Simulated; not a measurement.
## Ga2Cu (P4/mmm) as a reference phase

Wanted: Ga2Cu (P4/mmm) at rest, in the settings of the defect cells.

Program: an electronic-structure code. Level of theory: plane-wave PAW DFT, r2SCAN; relaxation of a reference phase for chemical potentials; PAW set soft_1. Results are calculated unless marked as measured.

### 1. Starting point

Symmetry: P4/mmm, No. 123, tetragonal system. The conventional cell has a = 2.799 Å, b = 2.799 Å, c = 5.803 Å, α = 90.00°, β = 90.00°, γ = 90.00°. Nearest to Ga lie 5 Ga at 2.50 to 2.80 Å and 4 Cu at 2.58 Å. Nearest to Cu lie 8 Ga at 2.58 Å and 4 Cu at 2.80 Å. Farther neighbours are not listed.

### 2. Reference phase

Lattice and positions are set free, within the symmetry that the program keeps.

Contents of r2scan/input.yaml:

```yaml
crystal:
  lattice:
    - [2.7994357, 0.0, 0.0]
    - [0.0, 2.7994357, 0.0]
    - [0.0, 0.0, 5.8033406]
  atoms:
    - { symbol: Ga, position: [0.5, 0.5, 0.28432271] }
    - { symbol: Ga, position: [0.5, 0.5, 0.71567729] }
    - { symbol: Cu, position: [0.0, 0.0, 0.0] }
basis:
  ecutwfc: 500
  xc_grid: 2
hamiltonian:
  xc: r2scan
  pseudopotentials: { kind: paw, paw: { folder: soft_1 } }
kpoints:
  mp_grid: { grid: [14, 14, 7] }
scf:
  occupations: { method: fermi_dirac, width: 0.05 }
  max_iter: 150
output:
  forces: true
  stress: true
relax:
  f_tol: 0.01
  max_steps: 60
  cell: {}
checkpoint:
  write: "../r2scan.run"
  compress: false
  write_wavefunctions: false
  write_every: 100000
```

Run with:

```sh
$ dft run input.yaml --threads 4 --pin off --max-ram 6594MiB --backend cpu --events-out ev --progress --plain --runs-dir out
```

Numbers of over 12 decimals in the logs are rounded to 6 here.

The log of the run:

```text
[... repeated set-up lines and file paths are left out, and long positions are rounded to six places ...]
Engine: dft, aarch64-unknown-linux-gnu
Pseudopotentials: kind: paw
Pseudopotential: Ga, paw, valence charge 13, recommended cutoff 500 eV (meta_gga), soft_1/Ga.paw
Pseudopotential: Cu, paw, valence charge 19, recommended cutoff 500 eV (meta_gga), soft_1/Cu.paw
Functional definition: r2SCAN
  parameter k0 = 0.174
  parameter k1 = 0.065
  parameter a1 = 4.9479
  exchange = r2scan_x(k0 = k0, k1 = k1, a1 = a1)
  correlation = r2scan_c
Crystal: 3 atoms, lattice volume = 45.480 Å³
Basis set: ecut = 500 eV, 1165 PW (Γ), exchange–correlation on 48×48×90 points (8 copies of the dense FFT grid, shifted against one another)
Bands: 27, of which v1, the nominal top of the filled ones, is band 23 counted from 1 (22 counted from 0)
Symmetry: 16 space group operations
Space group: P4/mmm (ITA 123), of the structure as read, at distance tolerance 3.6e-5 Å
k-points: 144 of 1372
Non-local potential: Ga, projectors of the file, l = 0: 2, l = 1: 2, l = 2: 3, l = 3: 1
Non-local potential: Cu, projectors of the file, l = 0: 3, l = 1: 2, l = 2: 3, l = 3: 1
PAW form: soft (Blöchl's): semilocal exchange-correlation on the pseudo side does not see the compensation charge
PAW frozen core: Ga, regenerated for the run's functional (the file was generated under x = pbe(κ = 0.804, μ = 0.219515), c = pbe(β = 0.066725))
PAW frozen core: Cu, regenerated for the run's functional (the file was generated under x = pbe(κ = 0.804, μ = 0.219515), c = pbe(β = 0.066725))
PAW one-centre angular grid: Ga, 590 points (default); XC on 160 Gauss nodes
PAW one-centre angular grid: Cu, 590 points (default); XC on 160 Gauss nodes
Initial density: superposition of atomic densities (chi_scale 0.1, normalization cell, long waves kept (reshape's long-wave potential 0.02 eV rms))
Initial wavefunctions: pseudopotential atomic-orbital guess
Functional: x = r2scan, c = r2scan; τ floored in thin density (d = 2e-4 eV/Å³)
SCF iter   1: F=—  HF=-14213.610271 eV  |F-HF|=—  |Δ(HF+E_count)|=         —  Δρ=2.25e-1  dr2=1.76e1  dr2_τ=2.88e-2  ethr=3.10e-3  ⟨swp⟩=4.4  Hψ=13792  notcnv=0
preconditioner: auto → Kerker (q_TF=auto, 2.723 Å⁻¹)  [metal: Δε(μ)=0.036 eV  Ē_g=14.707 eV  σ=0.050 eV  W_gap=0.18  n_scr=16 (ndim 8)  ℏωp=33.5 eV  f_vac=0.000  D(μ)=0.98/eV (n_scr^D=2)]
SCF iter   2: F=—  HF=-14213.877330 eV  |F-HF|=—  |Δ(HF+E_count)|=   2.67e-1  Δρ=1.52e-1  dr2=4.93e0  dr2_τ=1.56e-1  ethr=3.10e-3  ⟨swp⟩=4.0  Hψ=11098  notcnv=0  defer=28
SCF iter   3: F=—  HF=-14211.965594 eV  |F-HF|=—  |Δ(HF+E_count)|=    1.91e0  Δρ=3.00e-2  dr2=3.49e-1  dr2_τ=1.33e-2  ethr=3.10e-3  ⟨swp⟩=2.7  Hψ=9084  notcnv=0  defer=40
SCF iter   4: F=—  HF=-14211.958899 eV  |F-HF|=—  |Δ(HF+E_count)|=   6.69e-3  Δρ=1.53e-2  dr2=6.27e-2  dr2_τ=9.42e-4  ethr=7.75e-4  ⟨swp⟩=2.0  Hψ=6351  notcnv=0  defer=39
SCF iter   5: F=—  HF=-14212.040560 eV  |F-HF|=—  |Δ(HF+E_count)|=   8.17e-2  Δρ=1.94e-2  dr2=1.11e-1  dr2_τ=2.00e-4  ethr=1.39e-4  ⟨swp⟩=2.4  Hψ=6230  notcnv=0  defer=39
SCF iter   6: F=—  HF=-14212.029848 eV  |F-HF|=—  |Δ(HF+E_count)|=   1.07e-2  Δρ=7.19e-3  dr2=2.07e-2  dr2_τ=1.84e-4  ethr=1.39e-4  ⟨swp⟩=2.0  Hψ=5186  notcnv=0  defer=39
SCF iter   7: F=—  HF=-14212.027580 eV  |F-HF|=—  |Δ(HF+E_count)|=   2.27e-3  Δρ=4.30e-3  dr2=8.27e-3  dr2_τ=3.02e-5  ethr=4.60e-5  ⟨swp⟩=1.0  Hψ=3850  notcnv=0  defer=39
SCF iter   8: F=—  HF=-14212.026404 eV  |F-HF|=—  |Δ(HF+E_count)|=   1.18e-3  Δρ=1.01e-3  dr2=4.31e-4  dr2_τ=6.82e-6  ethr=1.84e-5  ⟨swp⟩=1.9  Hψ=4527  notcnv=0  defer=39
SCF iter   9: F=—  HF=-14212.026403 eV  |F-HF|=—  |Δ(HF+E_count)|=   1.37e-6  Δρ=6.69e-4  dr2=2.16e-4  dr2_τ=5.95e-7  ethr=9.59e-7  ⟨swp⟩=1.0  Hψ=4156  notcnv=0  defer=39
SCF iter  10: F=—  HF=-14212.026372 eV  |F-HF|=—  |Δ(HF+E_count)|=   3.11e-5  Δρ=4.09e-5  dr2=9.80e-7  dr2_τ=2.41e-8  ethr=4.79e-7  ⟨swp⟩=2.0  Hψ=4598  notcnv=0  defer=39
SCF iter  11: F=—  HF=-14212.026367 eV  |F-HF|=—  |Δ(HF+E_count)|=   4.13e-6  Δρ=1.34e-5  dr2=1.40e-7  dr2_τ=4.06e-9  ethr=2.18e-9  ⟨swp⟩=2.7  Hψ=6924  notcnv=0  defer=39
SCF iter  12: F=-14212.026367 eV  HF=-14212.026367 eV  |F-HF|=1.15e-9  |Δ(HF+E_count)|=   2.47e-8  Δρ=5.75e-6  dr2=1.26e-8  dr2_τ=2.00e-10  ethr=2.22e-10  ⟨swp⟩=4.0  Hψ=13732  notcnv=0
SCF 1 converged in 12 iterations: F = -14212.026367 eV  dr2 = 1.26e-8
  greatest PAW one-centre occupation: 1.001 electrons in one spin orbital (limit 2), on the Cu atom at site 2 (counted from 0), in its partial waves of l = 0
relax step   1: F+E_penalty+E_count = -14212.02636743 eV  Δ(F+E_penalty+E_count) = +0.000e0 eV  max|allowed force component| = 2.584e-2 eV/Å  Δτ_max = 0.0000 Å  P = -0.026 GPa  Ω = 45.480 Å³  (12 SCF iters, dr2 threshold 1.00e-7 eV, accepted)
[... the SCF cycles and remarks between the steps are left out from here to the last step ...]
relax step   2: F+E_penalty+E_count = -14212.02936637 eV  Δ(F+E_penalty+E_count) = -2.999e-3 eV  max|allowed force component| = 2.710e-3 eV/Å  Δτ_max = 0.0030 Å  P = -0.181 GPa  Ω = 45.598 Å³  energy of the carried Pulay correction = -5.527e-5 eV  (6 SCF iters, dr2 threshold 3.00e-7 eV, accepted)
relax step   3: F+E_penalty+E_count = -14212.02975807 eV  Δ(F+E_penalty+E_count) = -3.917e-4 eV  max|allowed force component| = 2.285e-3 eV/Å  Δτ_max = 0.0020 Å  P = +0.018 GPa  Ω = 45.536 Å³  energy of the carried Pulay correction = -2.617e-5 eV  (6 SCF iters, dr2 threshold 3.00e-7 eV, accepted)
Initial wavefunctions: pseudopotential atomic-orbital guess (no wavefunctions were taken with the density)
iter 1 solved again at ethr=2.95e-9 eV; its pass at ethr=3.10e-3 eV (dr2=1.33e-6 eV) is discarded
SCF iter   1: F=—  HF=-14212.029745 eV  |F-HF|=—  |Δ(HF+E_count)|=         —  Δρ=1.13e-4  dr2=2.23e-7  dr2_τ=1.43e-7  ethr=2.95e-9  ⟨swp⟩=4.0  Hψ=26909  notcnv=0
SCF iter   2: F=—  HF=-14212.029770 eV  |F-HF|=—  |Δ(HF+E_count)|=   2.45e-5  Δρ=6.12e-5  dr2=1.69e-7  dr2_τ=2.37e-7  ethr=4.95e-10  ⟨swp⟩=2.0  Hψ=6577  notcnv=0
SCF iter   3: F=—  HF=-14212.029777 eV  |F-HF|=—  |Δ(HF+E_count)|=   7.67e-6  Δρ=2.69e-5  dr2=6.29e-8  dr2_τ=4.21e-8  ethr=3.76e-10  ⟨swp⟩=2.0  Hψ=6889  notcnv=0
SCF iter   4: F=—  HF=-14212.029779 eV  |F-HF|=—  |Δ(HF+E_count)|=   1.63e-6  Δρ=7.24e-6  dr2=1.57e-8  dr2_τ=4.72e-10  ethr=1.40e-10  ⟨swp⟩=2.0  Hψ=7091  notcnv=0
SCF iter   5: F=—  HF=-14212.029779 eV  |F-HF|=—  |Δ(HF+E_count)|=   1.85e-8  Δρ=3.78e-6  dr2=2.68e-9  dr2_τ=6.80e-10  ethr=3.48e-11  ⟨swp⟩=2.9  Hψ=6934  notcnv=0
SCF iter   6: F=—  HF=-14212.029779 eV  |F-HF|=—  |Δ(HF+E_count)|=   2.63e-8  Δρ=1.67e-6  dr2=1.52e-9  dr2_τ=7.13e-12  ethr=5.96e-12  ⟨swp⟩=2.0  Hψ=5113  notcnv=0
SCF iter   7: F=—  HF=-14212.029779 eV  |F-HF|=—  |Δ(HF+E_count)|=  3.06e-10  Δρ=2.92e-7  dr2=8.73e-11  dr2_τ=9.64e-12  ethr=3.38e-12  ⟨swp⟩=2.0  Hψ=4997  notcnv=0
SCF iter   8: F=—  HF=-14212.029779 eV  |F-HF|=—  |Δ(HF+E_count)|=  1.46e-11  Δρ=1.33e-7  dr2=3.30e-11  dr2_τ=1.84e-13  ethr=1.00e-12  ⟨swp⟩=5.0  Hψ=17398  notcnv=0
SCF iter   9: F=-14212.029779 eV  HF=-14212.029779 eV  |F-HF|=3.64e-12  |Δ(HF+E_count)|=  1.82e-12  Δρ=1.18e-7  dr2=5.76e-12  dr2_τ=1.02e-13  ethr=1.00e-12  ⟨swp⟩=5.0  Hψ=16652  notcnv=0
SCF 4 converged in 9 iterations: F = -14212.029779 eV  dr2 = 5.76e-12
relax step   4: F+E_penalty+E_count = -14212.02977902 eV  Δ(F+E_penalty+E_count) = -2.094e-5 eV  max|allowed force component| = 2.348e-3 eV/Å  Δτ_max = 0.0000 Å  P = +0.018 GPa  Ω = 45.536 Å³  stress off target by 3.95e-2 GPa  SCF on the basis re-selected at this cell (its energy is not comparable with the rows above)  (9 SCF iters)
basis re-selected at this cell: Δ(F+E_penalty+E_count) = -2.094e-5 eV, ΔP = +0.000 GPa vs the last step (what re-selecting the basis moved, of the pressure what is left beyond the Pulay correction that the steps carried, after the strain that the cell walked [...]
SCF converged after 9 iterations
Free energy (F): -14212.029779 eV
Harris-Foulkes:  -14212.029779 eV  (|F-HF|=3.64e-12)
Internal energy: -14212.023318 eV  (E = F + TS)
E sigma→0 (E₀):  -14212.026549 eV
Entropy (-TS):   -0.006461 eV (-2.154 meV/atom)
Fermi energy:    12.483886 eV
--- Per-component energies (eV) ---
  E_band       = -496.266419
  E_kinetic    = 482.810990
  E_local      = -8067.433568  (includes V_loc(G=0)·N_el)
  E_nonlocal   = 710.856649
  E_hartree    = 4095.994903
  E_xc         = -178.191179
  E_vxc        = -208.077763  (∫ρ·V_xc dr)
  E_paw        = -5838.459982  (= ΣΔE_a)
  E_vpaw       = -1618.770318  (= ΣTr[D̂ρ^β])
  E_aug_tail   = 0.000493  (compensation charges beyond the density's cutoff)
  E_vtau       = 12.357518  (kinetic-family band-sum trace: ∫τ·v_τ [+ j·A + Jᵃ·Aᵃ] dr)
  E_ewald      = -5415.994387
  E_core_change = -1.607237  (= ΣΔE_core)
  E_smearing   = -0.006461  (= −TS)
  E_closure    = -0.000000  (closes the sum)
  Σ components = -14212.029779   (vs F -14212.029779, Δ=0.00e0)
--- Forces (eV/Å), atoms counted from 1 ---
  atom   1  Ga     0.00000000     0.00000000    -0.00234814
  atom   2  Ga     0.00000000     0.00000000     0.00234814
  atom   3  Cu    -0.00000000    -0.00000000     0.00000000
  max |Σ_I F_I| component: 4.34e-19 eV/Å
--- Stress (GPa, compression-positive) ---
        0.007312       0.000000       0.000000
        0.000000       0.007312       0.000000
        0.000000       0.000000       0.039530
  P = ⅓ Tr σ = 0.0181 GPa (0.181 kbar)
--- Relaxed structure (3 steps of the walk, 3 accepted, 1 SCFs on fresh bases) ---
  F+E_penalty+E_count = -14212.02977902 eV   max|allowed force component| = 2.348e-3 eV/Å   (the final SCF, on the basis selected at the relaxed cell)
  cell:  # Å, volume = 45.5356 Å³
    - [2.817085, 0.0, 0.0]
    - [0.0, 2.817085, 0.0]
    - [0.0, 0.0, 5.737882]
  atoms:
    - { symbol: Ga, position: [0.5, 0.5, 0.283470] }
    - { symbol: Ga, position: [0.5, 0.5, 0.716530] }
    - { symbol: Cu, position: [0, 0, 0] }
```

Wall time 26 s (4 threads of Arm Neoverse V1, shared host); peak memory 0.52 GiB; 1.7 min of CPU time.

Step by step:

```
step  energy less that of the first step (eV)  largest force component (eV/Å)  pressure (GPa)  volume (Å³)
   1                                   0.0000                          0.0258           -0.03        45.48
   2                                  -0.0030                          0.0027           -0.18        45.60
   3                                  -0.0034                          0.0023            0.02        45.54
  4*                                  -0.0034                          0.0023            0.02        45.54
```

Relaxation steps marked * repeat the geometry before them on a plane-wave basis chosen anew for their cell, so energy and pressure can jump there.

The run keeps the 16 symmetry operations that it works with, so distortions that break them were not tested.

```
conventional cell, symmetrised  before  after  change
                         a (Å)   2.799  2.817  +0.6 %
                         b (Å)   2.799  2.817  +0.6 %
                         c (Å)   5.803  5.738  -1.1 %
              volume (Å³/atom)   15.16  15.18  +0.1 %
```

The relaxed structure:

```
Ga Cu
1.0
     2.81708    0.00000    0.00000
     0.00000    2.81708    0.00000
     0.00000    0.00000    5.73788
Ga Cu
2 1
Direct
  0.50000 0.50000 0.28347
  0.50000 0.50000 0.71653
  0.00000 0.00000 0.00000
```

This step gave:

| Quantity | Value |
| --- | --- |
| energy per atom on the program's zero | -4737.3422 eV |

The relaxation ends with a largest force component of 0.0023 eV/Å and a pressure of 0.02 GPa.

### 3. What came out

```yaml
formation_energy_from_ga_alpha_ga_cmce_and_cu_fcc: -0.078 eV/atom
volume_per_atom_start_and_end: 15.16 and 15.18 Å³
cell_vectors_at_the_end_lengths: 2.817, 2.817, 5.738 Å
```

In words: The cell grew by 0.1 % in volume. The energy per atom is on the program's own zero and has a meaning only in differences between runs alike.

[Logs are printed without paths, hosts, clocks, repeated set-up lines and the standing remarks that a program may print on its own settings, such as how far it seeks lower states.]

[Elemental Th, Pa, Ac and Ra were run at their measured lattice, without relaxation.]

[Hosts, paths, dates, database ids (printed as entryN), source tags and the programs' standing remarks are cut or masked in the printed files.]
